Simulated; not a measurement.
# V_Al in SrAl2S4 (Cccm), charge −3

Wanted: the geometry of V_Al at charge −3 in SrAl2S4 (Cccm), and the states that it brings. We take a cell of 56 host atoms with 1 Al taken out.

Method: plane-wave PAW DFT, PBEsol and LDA; relaxation and single points of a defect supercell at fixed charge in a uniform background.

### Step 1. The structure

The cell holds 55 atoms: 8 Sr, 15 Al and 32 S. Cell: a = 14.695 Å, b = 11.978 Å, c = 11.937 Å, α = 75.8°, β = 52.2°, γ = 52.0°. It derives from SrAl2S4 (space group Cccm). Nearest the centre at fractional (0.619, 0.381, 0.620): S30 at 2.25 Å, S47 at 2.27 Å, S53 at 2.27 Å, S27 at 2.29 Å, Al13 at 2.95 Å, Al14 at 2.98 Å, S25 at 3.71 Å, Sr4 at 3.76 Å. The cell carries charge −3.

Screening for the image-charge correction: ε∞ = (5.15, 4.65, 4.64), ε0 = (9.32, 8.46, 7.92), computed on the host (DFPT, PBEsol).

The cell's shortest repeat is 11.8 Å.

### Step 2. Relaxation, PBEsol

Each atom starts 0.05 Å or so off its site in a random direction: a symmetric start keeps its symmetry, and would miss off-centre moves and Jahn–Teller distortions. Forces are taken at one point at (¼, ¼, ¼). The cell holds 3 electrons more than the neutral one, with a uniform background that keeps it neutral on the whole.

File qm3.relax/input.yaml:

```yaml
crystal:
  lattice:
    - [0.0, 10.36681709, 10.41477452]
    - [5.91708563, 0.0, 10.41477452]
    - [5.91708563, 10.36681709, 0.0]
  atoms:
    - { symbol: Sr, position: [0.375, 0.875, 0.125] }
    - { symbol: Sr, position: [0.375, 0.875, 0.625] }
    - { symbol: Sr, position: [0.875, 0.375, 0.125] }
    - { symbol: Sr, position: [0.875, 0.375, 0.625] }
    - { symbol: Sr, position: [0.125, 0.625, 0.375] }
    - { symbol: Sr, position: [0.125, 0.625, 0.875] }
    - { symbol: Sr, position: [0.625, 0.125, 0.375] }
    - { symbol: Sr, position: [0.625, 0.125, 0.875] }
    - { symbol: Al, position: [0.11860939, 0.88139061, 0.11981368] }
    - { symbol: Al, position: [0.11860939, 0.88139061, 0.61981368] }
    - { symbol: Al, position: [0.61860939, 0.38139061, 0.11981368] }
    - { symbol: Al, position: [0.38139061, 0.61860939, 0.38018632] }
    - { symbol: Al, position: [0.38139061, 0.61860939, 0.88018632] }
    - { symbol: Al, position: [0.88139061, 0.11860939, 0.38018632] }
    - { symbol: Al, position: [0.88139061, 0.11860939, 0.88018632] }
    - { symbol: Al, position: [0.36981368, 0.13018632, 0.36860939] }
    - { symbol: Al, position: [0.36981368, 0.13018632, 0.86860939] }
    - { symbol: Al, position: [0.86981368, 0.63018632, 0.36860939] }
    - { symbol: Al, position: [0.86981368, 0.63018632, 0.86860939] }
    - { symbol: Al, position: [0.13018632, 0.36981368, 0.13139061] }
    - { symbol: Al, position: [0.13018632, 0.36981368, 0.63139061] }
    - { symbol: Al, position: [0.63018632, 0.86981368, 0.13139061] }
    - { symbol: Al, position: [0.63018632, 0.86981368, 0.63139061] }
    - { symbol: S, position: [0.32363615, 0.67636385, 0.09106717] }
    - { symbol: S, position: [0.32363615, 0.67636385, 0.59106717] }
    - { symbol: S, position: [0.82363615, 0.17636385, 0.09106717] }
    - { symbol: S, position: [0.82363615, 0.17636385, 0.59106717] }
    - { symbol: S, position: [0.17636385, 0.82363615, 0.40893283] }
    - { symbol: S, position: [0.17636385, 0.82363615, 0.90893283] }
    - { symbol: S, position: [0.67636385, 0.32363615, 0.40893283] }
    - { symbol: S, position: [0.67636385, 0.32363615, 0.90893283] }
    - { symbol: S, position: [0.34106717, 0.15893283, 0.07363615] }
    - { symbol: S, position: [0.34106717, 0.15893283, 0.57363615] }
    - { symbol: S, position: [0.84106717, 0.65893283, 0.07363615] }
    - { symbol: S, position: [0.84106717, 0.65893283, 0.57363615] }
    - { symbol: S, position: [0.15893283, 0.34106717, 0.42636385] }
    - { symbol: S, position: [0.15893283, 0.34106717, 0.92636385] }
    - { symbol: S, position: [0.65893283, 0.84106717, 0.42636385] }
    - { symbol: S, position: [0.65893283, 0.84106717, 0.92636385] }
    - { symbol: S, position: [0.41743096, 0.91743096, 0.33256904] }
    - { symbol: S, position: [0.41743096, 0.91743096, 0.83256904] }
    - { symbol: S, position: [0.91743096, 0.41743096, 0.33256904] }
    - { symbol: S, position: [0.91743096, 0.41743096, 0.83256904] }
    - { symbol: S, position: [0.08256904, 0.08256904, 0.16743096] }
    - { symbol: S, position: [0.08256904, 0.08256904, 0.66743096] }
    - { symbol: S, position: [0.58256904, 0.58256904, 0.16743096] }
    - { symbol: S, position: [0.58256904, 0.58256904, 0.66743096] }
    - { symbol: S, position: [0.08256904, 0.58256904, 0.16743096] }
    - { symbol: S, position: [0.08256904, 0.58256904, 0.66743096] }
    - { symbol: S, position: [0.58256904, 0.08256904, 0.16743096] }
    - { symbol: S, position: [0.58256904, 0.08256904, 0.66743096] }
    - { symbol: S, position: [0.41743096, 0.41743096, 0.33256904] }
    - { symbol: S, position: [0.41743096, 0.41743096, 0.83256904] }
    - { symbol: S, position: [0.91743096, 0.91743096, 0.33256904] }
    - { symbol: S, position: [0.91743096, 0.91743096, 0.83256904] }
  host:
    repeats: [1, 1, 1]
    atoms:
      - { symbol: Sr, position: [0.375, 0.875, 0.125] }
      - { symbol: Sr, position: [0.375, 0.875, 0.625] }
      # ... 54 more atoms of the perfect host
total_charge: -3
basis:
  ecutwfc: 420
  xc_grid: 2
hamiltonian:
  xc: pbesol
kpoints:
  mp_grid: { grid: [1, 1, 1], shift: [0.25, 0.25, 0.25] }
scf:
  occupations: { method: fixed }
  max_iter: 100
output:
  forces: true
  charged_corrections:
    epsilon: [5.15, 4.65, 4.64]
    static_epsilon: [9.32, 8.46, 7.92]
    defect_position: [0.619155, 0.380845, 0.62021]
relax:
  f_tol: 0.02
  max_steps: 80
  random_displacement: { amplitude: 0.05, seed: 4402 }
checkpoint:
  write: "../qm3.relax.run"
  compress: false
  write_wavefunctions: true
  write_every: 100000
```

The run is started by

```
dft run input.yaml --threads 8 --pin off --max-ram 22609MiB --backend cpu --events-out ev --progress --plain --runs-dir out
```

Numbers of over 12 decimals in the logs are rounded to 6 here.

What it wrote:

```text
[... repeated set-up lines and file paths are left out, and long positions are rounded to six places ...]
Engine: dft, aarch64-unknown-linux-gnu
Pseudopotentials: kind: paw
Pseudopotential: Sr, paw, valence charge 10, recommended cutoff 420 eV (normal), Sr.paw
Pseudopotential: Al, paw, valence charge 3, recommended cutoff 420 eV (normal), Al.paw
Pseudopotential: S, paw, valence charge 6, recommended cutoff 420 eV (normal), S.paw
Functional definition: PBEsol
  exchange = pbesol_x
  correlation = pbesol_c
Crystal: 55 atoms, lattice volume = 1277.713 Å³
Basis set: ecut = 420 eV, 24919 PW (Γ), exchange–correlation on 200×162×160 points (8 copies of the dense FFT grid, shifted against one another)
Bands: 215, of which v1, the nominal top of the filled ones, is band 160 counted from 1 (159 counted from 0)
Symmetry: 1 space group operations
k-points: 1
Non-local potential: Sr, projectors of the file, l = 0: 3, l = 1: 2, l = 2: 2
Non-local potential: Al, projectors of the file, l = 0: 2, l = 1: 2, l = 2: 1
Non-local potential: S, projectors of the file, l = 0: 2, l = 1: 2, l = 2: 2
PAW form: soft (Blöchl's): semilocal exchange-correlation on the pseudo side does not see the compensation charge
PAW frozen core: Sr, regenerated for the run's functional, and the local potential with it (the file was generated under x = pbe(κ = 0.804, μ = 0.219515), c = pbe(β = 0.066725))
PAW frozen core: Al, regenerated for the run's functional, and the local potential with it (the file was generated under x = pbe(κ = 0.804, μ = 0.219515), c = pbe(β = 0.066725))
PAW frozen core: S, regenerated for the run's functional, and the local potential with it (the file was generated under x = pbe(κ = 0.804, μ = 0.219515), c = pbe(β = 0.066725))
PAW one-centre angular grid: Sr, 110 points (default); XC on 64 Gauss nodes
PAW one-centre angular grid: Al, 110 points (default); XC on 64 Gauss nodes
PAW one-centre angular grid: S, 110 points (default); XC on 64 Gauss nodes
Initial density: superposition of atomic densities (neutral atoms scaled as one to the charged cell's electrons: chi_scale 0, normalization atom), corrected by the library's trained network
Initial wavefunctions: pseudopotential atomic-orbital guess
Functional: x = pbesol(κ = 0.804, μ = 0.123457), c = pbesol(β = 0.046)
SCF iter   1: F=—  HF=-64182.587647 eV  |F-HF|=—  |Δ(HF+E_count)|=         —  Δρ=9.74e-3  dr2=3.28e0  ethr=1.77e-3  ⟨swp⟩=8.0  Hψ=775  notcnv=0  defer=51
preconditioner: auto → Resta (q_TF=auto, 2.166 Å⁻¹)  ε∞=3.5  [insulator: Δε(μ)=2.815 eV  Ē_g=11.409 eV  n_scr=192 (ndim 8)  ℏωp=18.1 eV  f_vac=0.036  ε∞_Penn≈3.5]
SCF iter   2: F=—  HF=-64181.696337 eV  |F-HF|=—  |Δ(HF+E_count)|=   8.91e-1  Δρ=4.17e-3  dr2=4.87e-1  ethr=1.03e-3  ⟨swp⟩=4.0  Hψ=367  notcnv=0  defer=52
SCF iter   3: F=—  HF=-64181.536213 eV  |F-HF|=—  |Δ(HF+E_count)|=   1.60e-1  Δρ=1.32e-3  dr2=4.69e-2  ethr=1.52e-4  ⟨swp⟩=3.0  Hψ=379  notcnv=0  defer=53
SCF iter   4: F=—  HF=-64181.528372 eV  |F-HF|=—  |Δ(HF+E_count)|=   7.84e-3  Δρ=4.39e-4  dr2=4.17e-3  ethr=1.47e-5  ⟨swp⟩=4.0  Hψ=272  notcnv=0  defer=53
SCF iter   5: F=—  HF=-64181.530422 eV  |F-HF|=—  |Δ(HF+E_count)|=   2.05e-3  Δρ=1.25e-4  dr2=3.82e-4  ethr=1.30e-6  ⟨swp⟩=2.0  Hψ=317  notcnv=0  defer=53
SCF iter   6: F=—  HF=-64181.530738 eV  |F-HF|=—  |Δ(HF+E_count)|=   3.16e-4  Δρ=4.15e-5  dr2=5.07e-5  ethr=1.19e-7  ⟨swp⟩=2.0  Hψ=271  notcnv=0  defer=53
SCF iter   7: F=—  HF=-64181.530845 eV  |F-HF|=—  |Δ(HF+E_count)|=   1.07e-4  Δρ=1.37e-5  dr2=6.29e-6  ethr=3.12e-9  ⟨swp⟩=6.0  Hψ=759  notcnv=0
SCF iter   8: F=-64181.530859 eV  HF=-64181.530858 eV  |F-HF|=4.85e-7  |Δ(HF+E_count)|=   1.30e-5  Δρ=6.76e-6  dr2=1.36e-6  ethr=1.97e-9  ⟨swp⟩=3.0  Hψ=687  notcnv=0
SCF 1 converged in 8 iterations: F = -64181.530859 eV  dr2 = 1.36e-6
  greatest PAW one-centre occupation: 0.986 electrons in one spin orbital (limit 2), on the Sr atom at site 0 (counted from 0), in its partial waves of l = 0
relax step   1: F+E_penalty+E_count = -64181.53085889 eV  Δ(F+E_penalty+E_count) = +0.000e0 eV  max|allowed force component| = 2.393e0 eV/Å  Δτ_max = 0.0000 Å  (8 SCF iters, dr2 threshold 1.00e-5 eV, accepted)
[... the SCF cycles and remarks between the steps are left out from here to the last step ...]
relax step   2: F+E_penalty+E_count = -64183.23651126 eV  Δ(F+E_penalty+E_count) = -1.706e0 eV  max|allowed force component| = 1.189e0 eV/Å  Δτ_max = 0.1932 Å  (6 SCF iters, dr2 threshold 1.00e-4 eV, accepted)
relax step   3: F+E_penalty+E_count = -64183.56647325 eV  Δ(F+E_penalty+E_count) = -3.300e-1 eV  max|allowed force component| = 2.485e-1 eV/Å  Δτ_max = 0.1939 Å  (5 SCF iters, dr2 threshold 8.83e-5 eV, accepted)
relax step   4: F+E_penalty+E_count = -64183.61125930 eV  Δ(F+E_penalty+E_count) = -4.479e-2 eV  max|allowed force component| = 1.617e-1 eV/Å  Δτ_max = 0.2000 Å  (6 SCF iters, dr2 threshold 3.86e-6 eV, accepted)
relax step   5: F+E_penalty+E_count = -64183.63887137 eV  Δ(F+E_penalty+E_count) = -2.761e-2 eV  max|allowed force component| = 9.146e-2 eV/Å  Δτ_max = 0.0488 Å  (6 SCF iters, dr2 threshold 1.63e-6 eV, accepted)
relax step   6: F+E_penalty+E_count = -64183.65389613 eV  Δ(F+E_penalty+E_count) = -1.502e-2 eV  max|allowed force component| = 8.963e-2 eV/Å  Δτ_max = 0.1156 Å  (6 SCF iters, dr2 threshold 2.68e-6 eV, accepted)
relax step   7: F+E_penalty+E_count = -64183.66982762 eV  Δ(F+E_penalty+E_count) = -1.593e-2 eV  max|allowed force component| = 1.000e-1 eV/Å  Δτ_max = 0.1947 Å  (6 SCF iters, dr2 threshold 2.57e-6 eV, accepted)
relax step   8: F+E_penalty+E_count = -64183.67647415 eV  Δ(F+E_penalty+E_count) = -6.647e-3 eV  max|allowed force component| = 4.456e-2 eV/Å  Δτ_max = 0.0395 Å  (4 SCF iters, dr2 threshold 9.61e-6 eV, accepted)
relax step   9: F+E_penalty+E_count = -64183.67826568 eV  Δ(F+E_penalty+E_count) = -1.792e-3 eV  max|allowed force component| = 2.436e-2 eV/Å  Δτ_max = 0.0230 Å  (7 SCF iters, accepted)
SCF iter   1: F=—  HF=-64183.678333 eV  |F-HF|=—  |Δ(HF+E_count)|=         —  Δρ=2.88e-4  dr2=1.68e-3  ethr=5.15e-6  ⟨swp⟩=7.0  Hψ=554  notcnv=0  defer=53
SCF iter   2: F=—  HF=-64183.677982 eV  |F-HF|=—  |Δ(HF+E_count)|=   3.52e-4  Δρ=1.43e-4  dr2=2.87e-4  ethr=5.24e-7  ⟨swp⟩=3.0  Hψ=375  notcnv=0  defer=53
SCF iter   3: F=—  HF=-64183.677934 eV  |F-HF|=—  |Δ(HF+E_count)|=   4.77e-5  Δρ=3.32e-5  dr2=1.42e-5  ethr=8.98e-8  ⟨swp⟩=2.0  Hψ=314  notcnv=0  defer=52
SCF iter   4: F=—  HF=-64183.678953 eV  |F-HF|=—  |Δ(HF+E_count)|=   1.02e-3  Δρ=6.98e-6  dr2=1.03e-6  ethr=4.43e-9  ⟨swp⟩=2.0  Hψ=315  notcnv=0  defer=49
SCF iter   5: F=—  HF=-64183.678954 eV  |F-HF|=—  |Δ(HF+E_count)|=   9.27e-7  Δρ=2.40e-6  dr2=1.39e-7  ethr=3.13e-11  ⟨swp⟩=5.0  Hψ=772  notcnv=0
SCF iter   6: F=-64183.678954 eV  HF=-64183.678954 eV  |F-HF|=3.34e-8  |Δ(HF+E_count)|=   3.25e-7  Δρ=7.55e-7  dr2=2.00e-8  ethr=3.13e-11  ⟨swp⟩=5.0  Hψ=687  notcnv=0
SCF 10 converged in 6 iterations: F = -64183.678954 eV  dr2 = 2.00e-8
relax step  10: F+E_penalty+E_count = -64183.67895443 eV  Δ(F+E_penalty+E_count) = -6.888e-4 eV  max|allowed force component| = 9.912e-3 eV/Å  Δτ_max = 0.0092 Å  (6 SCF iters, accepted)
NSCF: frozen V_eff on 1 k-points
the band table was solved once a step of the walk had ended and its energy, with any forces and stress, was formed, with the checks that follow a solve (1194 applications of the Hamiltonian). They found nothing against the state; [...]
SCF converged after 6 iterations
Free energy (F): -64183.678954 eV
Harris-Foulkes:  -64183.678954 eV  (|F-HF|=3.34e-8)
Internal energy: -64183.678954 eV  (E = F + TS)
E sigma→0 (E₀):  -64183.678954 eV
Fermi energy:    5.172397 eV
--- Per-component energies (eV) ---
  E_band       = -1011.565791
  E_kinetic    = 5794.111180
  E_local      = -10395.082143  (includes V_loc(G=0)·N_el)
  E_nonlocal   = 2697.449377
  E_hartree    = 3014.095287
  E_xc         = -5087.465770
  E_vxc        = -4586.631444  (∫ρ·V_xc dr)
  E_paw        = -46674.017714  (= ΣΔE_a)
  E_vpaw       = -549.603728  (= ΣTr[D̂ρ^β])
  E_aug_tail   = 0.000002  (compensation charges beyond the density's cutoff)
  E_ewald      = -13536.113416
  E_core_change = 3.344242  (= ΣΔE_core)
  E_smearing   = -0.000000  (= −TS)
  E_closure    = 0.000000  (closes the sum)
  E_deformation_potential = -36.279623  (in the stress; not in F)
  Σ components = -64183.678954   (vs F -64183.678954, Δ=0.00e0)
--- Forces (eV/Å), atoms counted from 1 ---
  atom   1  Sr    -0.00103978     0.00116291    -0.00270796
  atom   2  Sr    -0.00145535    -0.00115141    -0.00420953
  [... 1 atom left out ...]
  atom   4  Sr    -0.00101781    -0.00061927    -0.00501573
  [... 3 atoms left out ...]
  atom   8  Sr     0.00117450    -0.00294795     0.00398708
  [... 4 atoms left out ...]
  atom  13  Al    -0.00176765     0.00023122    -0.00310691
  atom  14  Al    -0.00250675    -0.00066766     0.00078467
  [... 10 atoms left out ...]
  atom  25  S      0.00683476    -0.00222260    -0.00035123
  [... 1 atom left out ...]
  atom  27  S      0.00847095    -0.00461792     0.00004851
  [... 2 atoms left out ...]
  atom  30  S     -0.00779945     0.00471519    -0.00281843
  [... 11 atoms left out ...]
  atom  42  S      0.00055347     0.00026146    -0.00091047
  [... 4 atoms left out ...]
  atom  47  S      0.00148791     0.00090329     0.00596586
  [... 5 atoms left out ...]
  atom  53  S     -0.00112934    -0.00098243    -0.00283006
  [... 2 atoms left out ...]
  max |Σ_I F_I| component: 2.55e-5 eV/Å
--- Charged-cell corrections in eV (Makov–Payne, q = -3.000 e, ε = [9.320, 8.460, 7.920]) ---
  F (periodic)     = -64183.678954  (uncorrected; the corrections below are reported, never added to it)
  E_corr1          = +2.008971  (monopole, q²α_M/2ε̄L, of the cell on which ε is isotropic)
  F Makov-Payne    = -64181.669983  (F + E_corr1; no measured alignment; for a localised charge, not one spread in a band: unchecked)
  no potential alignment in this run, which stands beside a crystal: run the host's input off dft write-host-input, and read the two finished runs by dft place-levels (neither reads a slab, a wire or a sheet, whose cell leaves a vacuum)
--- Band table (eV) ---
  k-point 0: bands = ["-29.4289", "-29.4282", "-29.2671", "-29.2623", [... 207 left out ...] "10.4567", "10.5283", "10.5671", "10.5926"]
--- Relaxed structure (10 steps of the walk, 10 accepted, 0 SCFs on fresh bases) ---
  F+E_penalty+E_count = -64183.67895443 eV   max|allowed force component| = 9.912e-3 eV/Å
  atoms:
    - { symbol: Sr, position: [0.380921, 0.868116, 0.116559] }
    - { symbol: Sr, position: [0.377631, 0.863498, 0.627034] }
    [... 1 atom left out ...]
    - { symbol: Sr, position: [0.856254, 0.377517, 0.627117] }
    [... 3 atoms left out ...]
    - { symbol: Sr, position: [0.622637, 0.143541, 0.860652] }
    [... 4 atoms left out ...]
    - { symbol: Al, position: [0.397303, 0.602574, 0.861245] }
    - { symbol: Al, position: [0.881724, 0.118611, 0.393015] }
    [... 10 atoms left out ...]
    - { symbol: S, position: [0.295092, 0.704713, 0.596069] }
    [... 1 atom left out ...]
    - { symbol: S, position: [0.876942, 0.123037, 0.583552] }
    [... 2 atoms left out ...]
    - { symbol: S, position: [0.689375, 0.310907, 0.410632] }
    [... 11 atoms left out ...]
    - { symbol: S, position: [0.924187, 0.413603, 0.328415] }
    [... 4 atoms left out ...]
    - { symbol: S, position: [0.580549, 0.598728, 0.668696] }
    [... 5 atoms left out ...]
    - { symbol: S, position: [0.399373, 0.419912, 0.851043] }
    [... 2 atoms left out ...]
```

Wall time 60 s (8 threads of Arm Neoverse V2, shared host); peak memory 1.9 GiB.

The steps of the relaxation:

```
step  energy less that of the first step (eV)  largest force component (eV/Å)
   1                                   0.0000                          2.3925
   2                                  -1.7057                          1.1889
   3                                  -2.0356                          0.2485
   4                                  -2.0804                          0.1617
   5                                  -2.1080                          0.0915
   6                                  -2.1230                          0.0896
   7                                  -2.1390                          0.1000
   8                                  -2.1456                          0.0446
   9                                  -2.1474                          0.0244
  10                                  -2.1481                          0.0099
```

The atoms that moved most (Å, from the sites as typed, ahead of the random displacement, the mean shift of all atoms taken out):

```
atom      dx      dy      dz  length
 S27  -0.352   0.470   0.001   0.587
Al10   0.138  -0.545   0.000   0.562
 S25   0.205  -0.249   0.000   0.323
 Sr8   0.033  -0.178   0.170   0.248
 Sr4   0.035  -0.177  -0.167   0.246
 S28  -0.225  -0.078   0.002   0.238
 S53   0.132  -0.001  -0.161   0.208
Al13  -0.199  -0.036   0.000   0.202
```

The largest force component ends at 0.0099 eV/Å, within the tolerance of 0.02 eV/Å. The energy fell by 2.15 eV, counted from the randomly displaced start.

Neighbours of the ideal centre at the end:

```
atom  distance (Å)
 S30         2.190
 S47         2.445
 S53         2.471
Al13         2.745
 S27         2.888
Al14         2.921
 Sr8         3.518
 Sr4         3.518
```

[end of part 1 of 2]

[Logs are printed without paths, hosts, clocks, repeated set-up lines and the standing remarks that a program may print on its own settings, such as how far it seeks lower states.]

[Hosts, paths, dates, database ids (printed as entryN), source tags and the programs' standing remarks are cut or masked in the printed files.]

[A defect's name tells the site on which it was built; relaxed atoms can leave that site.]

[For some hosts the program warned that the k-mesh of the response run may be too coarse for force constants and the static dielectric constant; such warnings are not shown here.]
